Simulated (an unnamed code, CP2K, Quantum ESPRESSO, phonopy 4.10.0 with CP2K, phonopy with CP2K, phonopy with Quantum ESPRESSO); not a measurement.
# Osmium (P6_3/mmc): what a setting does to phonons from forces, part 3 of 3

Wanted: convergence of finite-displacement phonons of Osmium (P6_3/mmc).

Quantum ESPRESSO 7.5; DFT LDA, plane waves, GBRV ultrasoft pseudopotentials (first level; the others are named where they enter).

So far, highest optical zone-centre mode (no LO-TO term) (cm⁻¹): step 5 (from forces to phonons, Quantum ESPRESSO LDA (own cell)) 228; step 10 (force constants by phonopy, shift 0.001 Å, LDA, phonopy 4.10.0 with CP2K) 233; step 13 (from forces to phonons, shift 0.005 Å, LDA, phonopy 4.10.0 with CP2K) 233; step 16 (force constants by phonopy, shift 0.05 Å, LDA, phonopy 4.10.0 with CP2K) 234; step 19 (from forces to phonons, shift 0.1 Å, LDA, phonopy 4.10.0 with CP2K) 235.

## 22. Force constants by phonopy, shift 0.2 Å

Level of this step: DFT LDA, Gaussian and plane waves, DZVP-MOLOPT-SR-GTH basis, GTH pseudopotentials (phonopy 4.10.0 with CP2K).

File phonons.py:

```python
import numpy as np
import phonopy

ph = phonopy.load('phonopy_disp.yaml', produce_fc=False, is_nac=False)
f = np.load('forces.npy')
ph.forces = f - f.mean(axis=1, keepdims=True)
ph.produce_force_constants()
ph.symmetrize_force_constants()
ph.run_qpoints([[0, 0, 0]])
print('THz', np.round(ph.qpoints.frequencies[0], 3))
ph.set_irreps([0, 0, 0], degeneracy_tolerance=0.05)
ph.show_irreps()
```

On the command line:

```bash
python phonons.py
```

Log:

```text
THz [-0.     0.     0.     5.198  5.198  7.208]

-------------------------------
  Irreducible representations
-------------------------------
q-point: [0. 0. 0.]
Point group: 6/mmm
Point group at q-point: 6/mmm

Original rotation matrices:

     1         2         3         4         5         6
 --------  --------  --------  --------  --------  --------
  1  0  0  -1  0  0   1 -1  0  -1  1  0   0 -1  0   0  1  0
  0  1  0   0 -1  0   1  0  0  -1  0  0   1 -1  0  -1  1  0
  0  0  1   0  0 -1   0  0  1   0  0 -1   0  0  1   0  0 -1

     7         8         9        10        11        12
 --------  --------  --------  --------  --------  --------
[...]
13        14        15        16        17        18
 --------  --------  --------  --------  --------  --------
[...]
19        20        21        22        23        24
[...]
Transformation matrix:

 1.000  0.000  0.000
 0.000  1.000  0.000
 0.000  0.000  1.000

Rotation matrices after transformation matrix:

     E         i        C6        S3        C3        S6
[...]
C2        sgh       C3        S6        C6        S3
[...]
C2''       sgv       C2'       sgd      C2''       sgv
 --------  --------  --------  --------  --------  --------
[...]
C2'       sgd      C2''       sgv       C2'       sgd
 --------  --------  --------  --------  --------  --------
[...]
1  0  0  -1  0  0   1 -1  0  -1  1  0   0 -1  0   0  1  0
  0  0 -1   0  0  1   0  0 -1   0  0  1   0  0 -1   0  0  1

Character table:

  1 (  -0.000): Not found. Try adjusting tolerance value in IRREPS.
    ( 3,   0.0) ( 3, 180.0) ( 2,   0.0) ( 2, 180.0) ( 0,   0.0) ( 0,   0.0)
    ( 1, 180.0) ( 1,   0.0) ( 0,   0.0) ( 0,   0.0) ( 2,   0.0) ( 2, 180.0)
    ( 1, 180.0) ( 1,   0.0) ( 1, 180.0) ( 1,   0.0) ( 1, 180.0) ( 1,   0.0)
[...]
4 (   5.198): E2g
[...]
6 (   7.208): B1g
[...]
( 1, 180.0) ( 1, 180.0) ( 1,   0.0) ( 1,   0.0) ( 1, 180.0) ( 1, 180.0)
    ( 1,   0.0) ( 1,   0.0) ( 1, 180.0) ( 1, 180.0) ( 1,   0.0) ( 1,   0.0)
```

The highest optical mode goes from 228 cm⁻¹ in the first run to 240 cm⁻¹ in the same cell.

## 23. Side by side: Quantum ESPRESSO LDA GBRV ultrasoft 40 (own cell) and CP2K LDA DZVP-MOLOPT-SR-GTH 800, shift 0.2 A

Modes are paired by rank here, not by symmetry.

Numbers from this step:

```
root-mean-square difference : 7.46 cm⁻¹
largest difference          : 12.64 cm⁻¹
```

Mode numbers are those of the first run; the acoustic modes at Γ are left out. Frequencies side by side, by row:

```
q (reciprocal lattice)  mode  Quantum ESPRESSO LDA GBRV ultrasoft 40 (own cell) (cm⁻¹)  CP2K LDA DZVP-MOLOPT-SR-GTH 800, shift 0.2 A (cm⁻¹)
                 0 0 0     4                                                     171.5                                                173.4
                 0 0 0     5                                                     171.5                                                173.4
                 0 0 0     6                                                     227.8                                                240.4
```

The largest difference on the solved modes is 12.6 cm⁻¹, 5.5 % of the first level's highest frequency, between 228 and 240 cm⁻¹ as paired by rank.

## 24. All levels side by side

Results are set side by side.

Optical modes at the zone centre, no LO-TO term. Levels:

```
                                            level  volume (Å³/atom)  highest (cm⁻¹)  median (cm⁻¹)  lowest optical (cm⁻¹)  imaginary modes
Quantum ESPRESSO LDA GBRV ultrasoft 40 (own cell)              13.7           227.8          171.5                  171.5                0
    CP2K LDA DZVP-MOLOPT-SR-GTH 800, shift 0.02 A              13.7           233.5          174.2                  174.2                0
   CP2K LDA DZVP-MOLOPT-SR-GTH 800, shift 0.001 A              13.7           233.5          174.2                  174.2                0
   CP2K LDA DZVP-MOLOPT-SR-GTH 800, shift 0.005 A              13.7           233.5          174.2                  174.2                0
    CP2K LDA DZVP-MOLOPT-SR-GTH 800, shift 0.05 A              13.7             234          174.2                  174.2                0
     CP2K LDA DZVP-MOLOPT-SR-GTH 800, shift 0.1 A              13.7           235.4          174.1                  174.1                0
     CP2K LDA DZVP-MOLOPT-SR-GTH 800, shift 0.2 A              13.7           240.4          173.4                  173.4                0
```

The highest mode spans 227.8 to 240.4 cm⁻¹ over the rows.

## 25. Outcome

```yaml
space_group_after_relaxation: P6_3/mmc
highest_and_lowest_optical_mode_quantum_espresso_lda_gbrv_ultrasoft_40_own_cell: 228 and 172 cm⁻¹
highest_and_lowest_optical_mode_cp2k_lda_dzvp_molopt_sr_gth_800_shift_0p02_a: 234 and 174 cm⁻¹
highest_and_lowest_optical_mode_cp2k_lda_dzvp_molopt_sr_gth_800_shift_0p001_a: 234 and 174 cm⁻¹
highest_and_lowest_optical_mode_cp2k_lda_dzvp_molopt_sr_gth_800_shift_0p005_a: 234 and 174 cm⁻¹
highest_and_lowest_optical_mode_cp2k_lda_dzvp_molopt_sr_gth_800_shift_0p05_a: 234 and 174 cm⁻¹
highest_and_lowest_optical_mode_cp2k_lda_dzvp_molopt_sr_gth_800_shift_0p1_a: 235 and 174 cm⁻¹
highest_and_lowest_optical_mode_cp2k_lda_dzvp_molopt_sr_gth_800_shift_0p2_a: 240 and 173 cm⁻¹
highest_optical_zone_centre_mode_no_lo_to_term_first_level: 227.8 cm⁻¹
```

Beside shift 0.02 A, shift 0.001 A, shift 0.005 A, shift 0.05 A and shift 0.1 A hold all modes within the tolerance of 2 cm⁻¹, while shift 0.2 A moves one by 6.9 cm⁻¹. Against the plane-wave reference shift 0.02 A misses by 1.7 % of its highest frequency (root mean square), an offset that the series doesn't resolve (program, basis, potentials). With Quantum ESPRESSO LDA the optical modes of Osmium at the zone centre run from 171 to 228 cm⁻¹, so it is stable at Γ. No row of the table has an imaginary mode at the zone centre; other wavevectors were not solved. All members share one cell. Only the limit of small shifts gives harmonic frequencies; anharmonic terms grow as the square of the shift, soonest in soft modes. Linewidths and thermal expansion are left out. Spin-orbit coupling is left out, which can matter for the heavy elements here. In a metal the frequencies hang on the k mesh and the smearing, most of all near Kohn anomalies. The unnamed code's run uses PAW files made for PBE under another functional. The electrons are smeared by 0.0999611 eV in the forces, which acts like an electron temperature; in a metal or semimetal, modes can move by several per cent with it and with the k mesh.

Measured cost of this study's runs, whether or not they are used above (LDA, Os, 2 atoms), all on 4 threads of Arm Neoverse V1, shared host:

| program | run | k-mesh | cutoff | basis | supercell | runs | wall time |
| --- | --- | --- | --- | --- | --- | --- | --- |
| unnamed code | SCF | 9×9×4 | 420 eV | – | – | 1 | 0.47 s |

[Host names and launcher messages were left out of these logs when they were recorded.]

[Logs are printed without paths, hosts, clocks, repeated set-up lines and the standing remarks that a program may print on its own settings, such as how far it seeks lower states.]

[Hosts, paths, dates, database ids (printed as entryN), source tags and the programs' standing remarks are cut or masked in the printed files.]
